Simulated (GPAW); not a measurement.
## SrLi2SnS4 (I-42m): changed settings of a GW run in GPAW

A base run on SrLi2SnS4 (I-42m), then changed inputs.

Calculated with GPAW 26.7.0; PBE and many-body steps on it, plane waves.

Most raw output is cut from this account.

## (1) The structure

The structure is tetragonal, space group I-42m (No. 121). Conventional cell: a = 6.659 Å, b = 6.659 Å, c = 7.918 Å, α = 90.00°, β = 90.00°, γ = 90.00°. Nearest to Li lie 4 S at 2.47 Å. Nearest to Sr lie 8 S at 3.08 to 3.25 Å. Nearest to Sn lie 4 S at 2.37 Å. S has 1 Sn at 2.37 Å and 2 Li at 2.47 Å and 2 Sr at 3.08 to 3.25 Å nearest. Farther neighbours and most contacts between anions are not listed.

Coordinates:

```
Li Sr Sn S
1.0
    -3.32950    3.32950    3.95900
     3.32950   -3.32950    3.95900
     3.32950    3.32950   -3.95900
Li Sr Sn S
2 1 1 4
Direct
  0.25000 0.75000 0.50000
  0.75000 0.25000 0.50000
  0.50000 0.50000 0.00000
  0.00000 0.00000 0.00000
  0.03526 0.03526 0.41320
  0.96474 0.37794 0.00000
  0.62206 0.62206 0.58680
  0.37794 0.96474 0.00000
```

The cell and positions come from the Crystallography Open Database and are kept as given unless a step says otherwise.

## (2) Base

This step: GPAW 26.7.0; G0W0 on PBE, plane waves, PAW.

Now the one-shot GW correction: screening in the RPA, then the self-energy of the levels asked for.

File run.py:

```python
import json
import numpy as np
from gpaw.mpi import world
from gpaw.response.g0w0 import G0W0

gw = G0W0('full.gpw',
    filename='gw',
    kpts=[0, 3],
    bands=(23, 27),
    ecut=30,
    nbands=65,
    integrate_gamma='WS',
    ppa=True)
gw.calculate()
res = {mode: {k: v for k, v in r.items() if k != 'sigma_eskwn'}
       for mode, r in gw.all_results.items()}

if world.rank == 0:
    with open('result.json', 'w') as f:
        json.dump(res, f, default=lambda x: x.tolist())
```

The run is started by

```console
mpirun -n 4 gpaw python run.py
```

Wall time 11 s (4 MPI ranks of Arm Neoverse V2, shared host); peak memory 1.8 GiB; 44 s of CPU time.

This step gave:

| Item | Value |
| --- | --- |
| G0W0 gap on the points computed | 4.198 eV |
| least direct G0W0 gap on the computed points | 4.342 eV |
| Z at the valence top | 0.7968 |
| Z at the conduction bottom | 0.8239 |
| starting gap on the mesh | 2.682 eV |
| k of the valence top | 0.5, 0.5, 0.5 |
| k of the conduction bottom | 0, 0, 0 |

The gap on the mesh goes from 2.68 eV to 4.20 eV, a correction of +1.52 eV.

## (3) Fit frequency of the plasmon pole

run.py, as its differences from that of step 2:

```diff
@@ -9,6 +9,7 @@
     bands=(23, 27),
-    ecut=30,
-    nbands=65,
+    ecut=40,
+    nbands=100,
     integrate_gamma='WS',
-    ppa=True)
+    ppa=True,
+    E0=50.0)
 gw.calculate()
```

The run is started by

```console
mpirun -n 4 gpaw python run.py
```

Elapsed: 16 s, on 4 MPI ranks; peak memory 1.8 GiB.

Numbers from this step:

| Item | Value |
| --- | --- |
| G0W0 gap on the points computed | 4.126 eV |
| least direct G0W0 gap on the computed points | 4.269 eV |
| Z at the valence top | 0.7977 |
| Z at the conduction bottom | 0.8229 |
| starting gap on the mesh | 2.682 eV |
| k of the valence top | 0.5, 0.5, 0.5 |
| k of the conduction bottom | 0, 0, 0 |

Against G0W0 in GPAW (2×2×2 mesh, 65 bands, screening to 30 eV, Godby-Needs plasmon pole), the gap moves by −0.072 eV.

## (4) Bands and relbands given together

run.py, as its differences from that of step 3:

```diff
@@ -10,6 +10,6 @@
     ecut=40,
-    nbands=100,
     integrate_gamma='WS',
     ppa=True,
-    E0=50.0)
+    ecut_extrapolation=False,
+    relbands=(-1, 1))
 gw.calculate()
```

The run is started by

```console
mpirun -n 4 gpaw python run.py
```

Wall time 12 s (4 MPI ranks); peak memory 0.66 GiB.

The run stopped with an error after 12 s.

The program's words: ValueError: Use bands or relbands!

The fault put into this input: bands and relbands given together.

## (5) Side by side

Times are wall times on 4 MPI ranks of Arm Neoverse V2, shared host, good to a factor of about two.

```csv
run,mesh,bands,screening cutoff (eV),DFT gap (eV),gap on the mesh (eV),direct (eV),time
base,2×2×2,65,30,2.682,4.198,4.342,11 s
fit frequency of the plasmon pole,2×2×2,100,40,2.682,4.126,4.269,16 s
```

## (6) Outcome

```yaml
base: 4.198 eV
fit_frequency_of_the_plasmon_pole: 4.126 eV
known_limits: not at the basis limit; no spin-orbit coupling; coarse k mesh
```

Fit frequency of the plasmon pole: −0.072 eV against base (keys changed: ecut_chi, nbands and E0; the shift is their joint effect). Bands and cutoff are finite, so the gap is not at the basis limit. The miss can reach some tenths of an eV and take either sign; the mesh is an error of its own. These stock PAW sets were not made for GW. In the G0W0 runs levels were corrected at 2 k points alone, so a gap called «on the mesh» is the least over those, and an edge elsewhere would be missed. The 2×2×2 mesh is coarse for this cell, which bears on the long-range parts of exchange and screening. The many-body steps are scalar-relativistic: spin-orbit coupling is not in them.

[Paths, hosts, dates, memory and timing lines, banners, echoed tables and standing remarks are left out of the program output.]

[Logs are printed without paths, hosts, clocks, repeated set-up lines and the standing remarks that a program may print on its own settings, such as how far it seeks lower states.]

[Runs of the session that timed out or met a known fault of the program may be left out.]

[Hosts, paths, dates, database ids (printed as entryN), source tags and the programs' standing remarks are cut or masked in the printed files.]
